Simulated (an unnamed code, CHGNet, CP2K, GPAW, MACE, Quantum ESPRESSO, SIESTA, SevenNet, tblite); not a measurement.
# Running BPO4 (I-4) (96 atoms) with CP2K

Wanted: CP2K inputs and outputs for BPO4 (I-4) (96 atoms), checked against a plane-wave reference.

Calculated with CP2K 2026.2; the method is named at each step.

The database entry behind the starting cell is an old determination (1934), so it need not match the best structure at ambient conditions.

**1. The starting structure**

The cell holds 96 atoms: 16 B, 16 P and 64 O. Cell: a = 8.664 Å, b = 8.664 Å, c = 13.280 Å, α = 90.0°, β = 90.0°, γ = 90.0°. It derives from BPO4 (I-4), repeated 2×2×2. BPO4, space group I-4, structure from the Crystallography Open Database, 2 x 2 x 2 conventional cells; every coordinate displaced by a Gaussian of 0.01 Å. Then every atom was moved at random, 0.02 Å r.m.s. a Cartesian component.

The yardstick, on the same geometry:

```
method                                           : Kohn-Sham DFT, PBE, PAW, plane waves (unnamed code); cutoff 420 eV, Γ point, fermi-dirac smearing of 0.05 eV; PAW set soft_2
r.m.s. force component                           : 1.301 eV/Å
longest force                                    : 7.245 eV/Å
pressure                                         : 9.315 GPa
gap (highest filled to lowest empty level) : 7.163 eV
SCF cycles                                       : 8
time                                             : 6.8 s on 8 threads of Arm Neoverse V2, shared host
CPU time                                         : 48 s
```

**2. PBE, DZVP-MOLOPT-SR, 600/50 Ry, OT CG**

Method: Kohn-Sham DFT, PBE, GTH-PBE pseudopotentials, Gaussian and plane waves, DZVP-MOLOPT-SR-GTH, orbital transformation.

File input.inp:

```
&GLOBAL
  PROJECT cell
  RUN_TYPE ENERGY_FORCE
  PRINT_LEVEL LOW
&END GLOBAL
&FORCE_EVAL
  METHOD QS
  STRESS_TENSOR ANALYTICAL
  &DFT
    BASIS_SET_FILE_NAME BASIS_MOLOPT
    POTENTIAL_FILE_NAME GTH_POTENTIALS
    &MGRID
      CUTOFF 600
      REL_CUTOFF 50
      NGRIDS 5
    &END MGRID
    &QS
      EPS_DEFAULT 1.0E-12
    &END QS
    &SCF
      SCF_GUESS ATOMIC
      EPS_SCF 1.0E-06
      MAX_SCF 30
      &OT
        MINIMIZER CG
        PRECONDITIONER FULL_ALL
        ENERGY_GAP 0.001
      &END OT
      &OUTER_SCF
        EPS_SCF 1.0E-06
        MAX_SCF 8
      &END OUTER_SCF
      &PRINT
        &RESTART OFF
        &END RESTART
      &END PRINT
    &END SCF
    &XC
      &XC_FUNCTIONAL PBE
      &END XC_FUNCTIONAL
    &END XC
    &PRINT
      &MULLIKEN ON
      &END MULLIKEN
      &LOWDIN ON
      &END LOWDIN
      &MO_CUBES
        NHOMO 1
        NLUMO 4
        WRITE_CUBE F
      &END MO_CUBES
    &END PRINT
  &END DFT
  &SUBSYS
    &CELL
      A 8.66400 0.00000 0.00000
      B 0.00000 8.66400 0.00000
      C 0.00000 0.00000 13.28000
    &END CELL
    &TOPOLOGY
      COORD_FILE_NAME structure.xyz
      COORD_FILE_FORMAT XYZ
    &END TOPOLOGY
    &KIND B
      BASIS_SET DZVP-MOLOPT-SR-GTH-q3
      POTENTIAL GTH-PBE-q3
    &END KIND
    &KIND P
      BASIS_SET DZVP-MOLOPT-SR-GTH-q5
      POTENTIAL GTH-PBE-q5
    &END KIND
    &KIND O
      BASIS_SET DZVP-MOLOPT-SR-GTH-q6
      POTENTIAL GTH-PBE-q6
    &END KIND
  &END SUBSYS
  &PRINT
    &FORCES ON
    &END FORCES
    &STRESS_TENSOR ON
    &END STRESS_TENSOR
  &END PRINT
&END FORCE_EVAL
```

File structure.xyz:

```xyz
96

B 0.01923 2.16141 1.67262
B 2.16635 8.63012 4.94547
P 8.65291 0.00182 13.25902
P 2.20854 2.15985 3.34696
O 0.55311 1.09860 0.86214
O 3.72708 3.22145 0.88073
O 1.10076 3.72283 5.74320
O 3.23973 0.58855 5.81930
O 2.79648 3.26217 4.19688
O 1.58439 1.00156 4.15983
O 3.30211 1.58413 2.48774
O 1.04462 2.81597 2.40434
B 0.00295 2.12840 8.28353
B 2.17657 0.01265 11.60194
P 8.65603 8.65326 6.63163
P 2.21201 2.20040 9.94752
O 0.57720 1.10509 7.46509
O 3.71088 3.18073 7.52724
O 1.13031 3.75541 12.37019
O 3.20837 0.62147 12.42649
O 2.80142 3.31103 10.77353
O 1.55337 1.03829 10.81696
O 3.31511 1.57052 9.11340
O 0.99731 2.74822 9.08259
B 8.65664 6.48717 1.68364
B 2.18619 4.32368 4.98093
P 8.64078 4.34846 13.27296
P 2.16834 6.49670 3.30486
O 0.57390 5.44220 0.85975
O 3.74909 7.56220 0.83186
O 1.08681 8.08689 5.81385
O 3.18125 4.93034 5.73683
O 2.76130 7.66946 4.19728
O 1.59452 5.41422 4.20617
O 3.29397 5.94203 2.48017
O 1.02339 7.11973 2.45189
B 0.00477 6.51619 8.29469
B 2.18610 4.36518 11.63076
P 0.00858 4.32845 6.63827
P 2.15205 6.47565 9.94778
O 0.60865 5.47218 7.49430
O 3.73141 7.55717 7.52259
O 1.08941 8.07935 12.40432
O 3.21764 4.91058 12.37908
O 2.76884 7.60491 10.83914
O 1.52980 5.34370 10.83143
O 3.28470 5.86778 9.12150
O 1.03448 7.09486 9.10742
B 4.34950 2.17657 1.67036
B 6.47911 8.66010 4.98279
P 4.34863 8.65490 13.27137
P 6.45988 2.19208 3.36210
O 4.94342 1.09478 0.88604
O 8.06731 3.23618 0.89401
O 5.45312 3.73210 5.78012
O 7.54790 0.61142 5.76644
[... 36 atom lines left out ...]
O 7.07771 7.64815 10.85042
O 5.87281 5.40270 10.84192
O 7.64962 5.89282 9.10317
O 5.36007 7.11505 9.08193
```

The run is started by

```bash
> OMP_NUM_THREADS=1 mpirun -np 4 cp2k.psmp -i input.inp > output.txt
```

Numbers of over 12 decimals in the logs are rounded to 6 here.

The log of the run:

```text
CP2K| version string:                                       CP2K version 2026.2
 CP2K| Input file name                                                 input.inp
 GLOBAL| Basis set file name                                        BASIS_MOLOPT
 GLOBAL| Potential file name                                      GTH_POTENTIALS
 GLOBAL| Run type                                                   ENERGY_FORCE
 GLOBAL| Total number of message passing processes                             4
 GLOBAL| Number of threads for this process                                    1
 TOTAL NUMBERS AND MAXIMUM NUMBERS
  Total number of            - Atomic kinds:                                   3
                             - Atoms:                                         96
                             - Shell sets:                                    96
                             - Shells:                                       480
                             - Primitive Cartesian functions:                448
                             - Cartesian basis functions:                   1344
                             - Spherical basis functions:                   1248
  Maximum angular momentum of- Orbital basis functions:                        2
                             - Local part of the GTH pseudopotential:          2
                             - Non-local part of the GTH pseudopotential:      2
 SCF PARAMETERS         Density guess:                                    ATOMIC
                        max_scf:                                              30
                        eps_scf:                                        1.00E-06
                        Outer loop SCF in use
                        eps_scf                                         1.00E-06
                        max_scf                                                8
 Extrapolation method: initial_guess
 Number of electrons:                                                        512
[... lines left out ...]
  Step     Update method    Convergence         Total energy    Change
[... lines left out ...]
  Exchange-correlation energy:                               -275.527590
  Total energy:                                             -1179.987444
  outer SCF iter =    1 RMS gradient =   0.13E-04 energy =      -1179.9874435679
  ----------------------------------- OT ---------------------------------------
  Minimizer      : CG                  : conjugate gradient
  Preconditioner : FULL_ALL            : diagonalization, state selective
  Precond_solver : DEFAULT
  Line search    : 2PNT                : 2 energies, one gradient
  stepsize       :    0.15000000                  energy_gap     :    0.00100000
  eps_taylor     :   0.10000E-15                  max_taylor     :             4
  ----------------------------------- OT ---------------------------------------
  Step     Update method    Convergence         Total energy    Change
[...]
- OT LS       0.24E+00      -                    -1179.9874677857
     2 OT CG       0.24E+00      -     0.00000616     -1179.9874713141 -2.43E-05
     - OT LS       0.81E-01      -                    -1179.9874698479
     3 OT CG       0.81E-01      -     0.00000054     -1179.9874718040 -4.90E-07
  *** SCF run converged in     3 steps ***
  Electronic density on regular grids:       -512.0000000000        0.0000000000
  Core density on regular grids:              511.9999999997       -0.0000000003
  Total charge density on r-space grids:       -0.0000000003
  Total charge density g-space grids:          -0.0000000003
  Overlap energy of the core charge distribution:               1.52596e-05
  Self energy of the core charge distribution:              -3017.042037
  Core Hamiltonian energy:                                    868.651242
  Hartree energy:                                            1243.930755
  Exchange-correlation energy:                               -275.527447
  Total energy:                                             -1179.987472
  outer SCF iter =    2 RMS gradient =   0.54E-06 energy =      -1179.9874718040
  outer SCF loop converged in   2 iterations or   64 steps
 !-----------------------------------------------------------------------------!
                     Mulliken Population Analysis
 #  Atom  Element  Kind  Atomic population                           Net charge
       1     B        1          2.764448                              0.235552
       2     B        1          2.779109                              0.220891
       3     P        2          4.161160                              0.838840
[...]
# Total charge                            512.000000                  0.000000
 !-----------------------------------------------------------------------------!
 LOWDIN POPULATION ANALYSIS
 #  Atom  Element  Kind  Atomic population                           Net charge
[...]
95     O        3          6.239615                             -0.239615
      96     O        3          6.246731                             -0.246731
 # Total charge                            512.000000                  0.000000
  Eigenvalues of the occupied subspace spin            1
      -0.72436092     -0.71157731     -0.70827239     -0.70487713
      -0.70306369     -0.70099028     -0.69730136     -0.69570063
      -0.69381305     -0.69058730     -0.68800236     -0.68781882
[...]
0.07407529      0.07451106      0.07615491      0.07851329
 Fermi Energy [eV] :    2.136455
  Using OT eigensolver for additional unoccupied orbitals spin            1
  Lowest Eigenvalues of the unoccupied subspace spin            1
 WARNING : did not converge in ot_eigensolver
 number of iterations          299  exceeded maximum
 current gradient / target gradient   6.4583927722503746E-005  /    1.0000000000000001E-005
       0.34963908      0.37485568      0.37846854      0.38078857
 HOMO - LUMO gap [eV] :    7.377708
 ENERGY| Total FORCE_EVAL ( QS ) energy [hartree]          -1179.987472
 FORCES| Atomic forces [hartree/bohr]
 FORCES|   Atom     x               y               z               |f|
 FORCES|      1 -1.57009690E-02  4.65752864E-03 -4.44658890E-03   1.69701253E-02
 FORCES|      2 -2.14570823E-02  2.61644574E-02  3.88089611E-02   5.14890345E-02
 FORCES|      3 -2.70076017E-02 -8.27305686E-03  1.06759793E-02   3.01965322E-02
[...]
FORCES|     95 -1.82304640E-02 -9.59017887E-03  1.66559884E-02   2.64904378E-02
 FORCES|     96  4.04854714E-02  2.61390554E-03  3.62603065E-02   5.44124593E-02
 FORCES| Sum    -1.35408920E-03 -5.85517658E-03 -1.15861826E-02
 FORCES| Total atomic force                                       1.30520603E-02
 STRESS| Analytical stress tensor [bar]
 STRESS|                        x                   y                   z
 STRESS|      x        1.11491176789E+05  -5.28426764007E+03   2.67792327796E+03
 STRESS|      y       -5.28426764007E+03   1.05985194446E+05   1.78046608446E+04
 STRESS|      z        2.67792327796E+03   1.78046608446E+04   9.82400829602E+04
 STRESS| 1/3 Trace                                             1.05238818065E+05
```

Banners, paths, timers and routine set-up lines are dropped from the logs unmarked, and long logs keep their key lines alone; longer cuts are marked.

The solver for the empty levels stopped short of its threshold, so the gap is rough.

Against the reference:

```
r.m.s. force component                           : 1.338 eV/Å
r.m.s. difference of force components            : 98.96 meV/Å
longest difference of force vectors              : 338.4 meV/Å
force difference over r.m.s. force               : 7.609 %
slope of forces against the reference's          : 1.026
correlation of force components                  : 0.9976
gap (highest filled to lowest empty level) : 7.378 eV
gap difference                                   : 0.215 eV
pressure                                         : 10.52 GPa
pressure difference                              : 1.209 GPa
```

Length of the force difference by element (eV/Å):

```tsv
element	atoms	mean	most
B	16	0.041	0.086
O	64	0.20	0.34
P	16	0.036	0.072
```

A closer look about O77, whose charge lies farthest from its element's mean: 9 atoms, nearest first, numbered in the order of the input, with positions taken from that point.

```tsv
atom	x	y	z	distance (Å)	bonds	Mulliken charge (e)	Fx	Fy	Fz (eV/Å)
O77	0.00	0.00	0.00	0.00	2	-0.20	1.64	0.17	0.27
B73	-0.54	1.01	0.82	1.41	4	0.22	-1.15	1.40	-0.45
P75	-0.52	-1.15	-0.80	1.49	4	0.85	-2.48	-1.12	-3.26
O84	0.47	1.61	1.60	2.32	2	-0.24	0.93	0.86	1.28
O35	-1.60	0.46	1.64	2.34	2	-0.24	0.55	-1.11	-0.28
O30	-1.15	2.08	0.00	2.38	2	-0.28	-1.08	-1.43	0.87
O44	-1.68	-0.57	-1.74	2.48	2	-0.27	2.77	0.88	2.52
O67	0.59	-1.74	-1.70	2.50	2	-0.26	-0.99	-0.56	1.50
O6	-1.17	-2.26	0.04	2.54	2	-0.27	-0.14	0.45	-0.68
```

Forces lie 7.6 % from the reference's; the SCF took 64 steps.

The difference per atom is largest on O (0.20 eV/Å on average, against 0.041 on B). The forces add up to 0.67 eV/Å instead of zero, usually a sign of too coarse a grid.

**3. GFN1-xTB, OT DIIS**

Method: GFN1-xTB tight binding (the program's own implementation), orbital transformation.

File input.inp:

```
&GLOBAL
  PROJECT cell
  RUN_TYPE ENERGY_FORCE
  PRINT_LEVEL LOW
&END GLOBAL
&FORCE_EVAL
  METHOD QS
  STRESS_TENSOR ANALYTICAL
  &DFT
    &QS
      METHOD XTB
      &XTB
        GFN_TYPE 1
        DO_EWALD T
        CHECK_ATOMIC_CHARGES F
      &END XTB
    &END QS
    &SCF
      SCF_GUESS ATOMIC
      EPS_SCF 1.0E-06
      MAX_SCF 30
      &OT
        MINIMIZER DIIS
        PRECONDITIONER FULL_SINGLE_INVERSE
      &END OT
      &OUTER_SCF
        EPS_SCF 1.0E-06
        MAX_SCF 8
      &END OUTER_SCF
      &PRINT
        &RESTART OFF
        &END RESTART
      &END PRINT
    &END SCF
    &PRINT
      &MULLIKEN ON
      &END MULLIKEN
      &MO_CUBES
        NHOMO 1
        NLUMO 4
        WRITE_CUBE F
      &END MO_CUBES
    &END PRINT
  &END DFT
  &SUBSYS
    &CELL
      A 8.66400 0.00000 0.00000
      B 0.00000 8.66400 0.00000
      C 0.00000 0.00000 13.28000
    &END CELL
    &COORD
      B 0.01923 2.16141 1.67262
      B 2.16635 8.63012 4.94547
      P 8.65291 0.00182 13.25902
      P 2.20854 2.15985 3.34696
      O 0.55311 1.09860 0.86214
      O 3.72708 3.22145 0.88073
      O 1.10076 3.72283 5.74320
      O 3.23973 0.58855 5.81930
      O 2.79648 3.26217 4.19688
      O 1.58439 1.00156 4.15983
      O 3.30211 1.58413 2.48774
      O 1.04462 2.81597 2.40434
      B 0.00295 2.12840 8.28353
      B 2.17657 0.01265 11.60194
      P 8.65603 8.65326 6.63163
      P 2.21201 2.20040 9.94752
      O 0.57720 1.10509 7.46509
      O 3.71088 3.18073 7.52724
      O 1.13031 3.75541 12.37019
      O 3.20837 0.62147 12.42649
[... 72 atom lines left out ...]
      O 7.07771 7.64815 10.85042
      O 5.87281 5.40270 10.84192
      O 7.64962 5.89282 9.10317
      O 5.36007 7.11505 9.08193
    &END COORD
  &END SUBSYS
  &PRINT
    &FORCES ON
    &END FORCES
    &STRESS_TENSOR ON
    &END STRESS_TENSOR
  &END PRINT
&END FORCE_EVAL
```

The run is started by

```bash
> OMP_NUM_THREADS=1 cp2k.psmp -i input.inp > output.txt
```

The log of the run:

```text
CP2K| version string:                                       CP2K version 2026.2
 CP2K| Input file name                                                 input.inp
 GLOBAL| Basis set file name                                           BASIS_SET
 GLOBAL| Potential file name                                           POTENTIAL
 GLOBAL| Run type                                                   ENERGY_FORCE
 GLOBAL| Total number of message passing processes                             1
 GLOBAL| Number of threads for this process                                    1
[... lines left out ...]
 Number of electrons:                                                        512
[... lines left out ...]
  Step     Update method    Convergence         Total energy    Change
[... lines left out ...]
  Total energy:                                              -371.344125
[... lines left out ...]
  Step     Update method    Convergence         Total energy    Change
[... lines left out ...]
  *** SCF run converged in    12 steps ***
[... lines left out ...]
  Total energy:                                              -371.363328
[... lines left out ...]
  outer SCF loop converged in   2 iterations or   42 steps
[... lines left out ...]
      -0.84032218     -0.83883174     -0.83755717     -0.83726646
[...]
-0.46267155     -0.46203054     -0.46164386     -0.45985200
      -0.45848944     -0.45778417     -0.45644007     -0.45526170
 Fermi Energy [eV] :  -12.388301
 ENERGY| Total FORCE_EVAL ( QS ) energy [hartree]           -371.363328
 FORCES| Atomic forces [hartree/bohr]
 FORCES|   Atom     x               y               z               |f|
 FORCES|      1 -1.21549762E-02  4.91585647E-03 -3.97485301E-03   1.37006769E-02
 FORCES|      2 -1.82835396E-02  2.08994847E-02  3.44282353E-02   4.42309808E-02
 FORCES|      3 -2.60020215E-02 -7.42190442E-03  6.71567817E-03   2.78619834E-02
[...]
FORCES|     95 -1.97015970E-02  9.37492913E-04  2.00315453E-02   2.81121793E-02
 FORCES|     96  3.81440322E-02 -6.60557049E-03  3.57516377E-02   5.26951645E-02
 FORCES| Sum    -1.33157374E-14 -2.85882429E-15  9.20097332E-15
 FORCES| Total atomic force                                       1.64359256E-14
 STRESS| Analytical stress tensor [bar]
 STRESS|                        x                   y                   z
 STRESS|      x        9.73989524465E+04  -4.93985457389E+03   2.74260843228E+03
 STRESS|      y       -4.93985457389E+03   9.20536855948E+04   1.63592378460E+04
 STRESS|      z        2.74260843228E+03   1.63592378460E+04   1.12398813046E+05
 STRESS| 1/3 Trace                                             1.00617150362E+05
```

Compared with the plane-wave run:

| Item | Value |
| --- | --- |
| r.m.s. force component | 1.203 eV/Å |
| r.m.s. difference of force components | 215.7 meV/Å |
| longest difference of force vectors | 890.3 meV/Å |
| force difference over r.m.s. force | 16.59 % |
| slope of forces against the reference's | 0.9138 |
| correlation of force components | 0.9882 |
| pressure | 10.06 GPa |
| pressure difference | 0.7464 GPa |

Against the first run (7.6 %), the force difference from the reference is 17 % (42 SCF steps against 64); the model has changed, so this is no error of the program alone.

(Continued in part 2 of 2.)

[Also dropped from logs without a mark: logging warnings of Python, and SIESTA's first energy breakdown and zero terms.]

[Logs are printed without paths, hosts, clocks, repeated set-up lines and the standing remarks that a program may print on its own settings, such as how far it seeks lower states.]

[Hosts, paths, dates, database ids (printed as entryN), source tags and the programs' standing remarks are cut or masked in the printed files.]

[This study's Quantum ESPRESSO runs used version 7.5.]
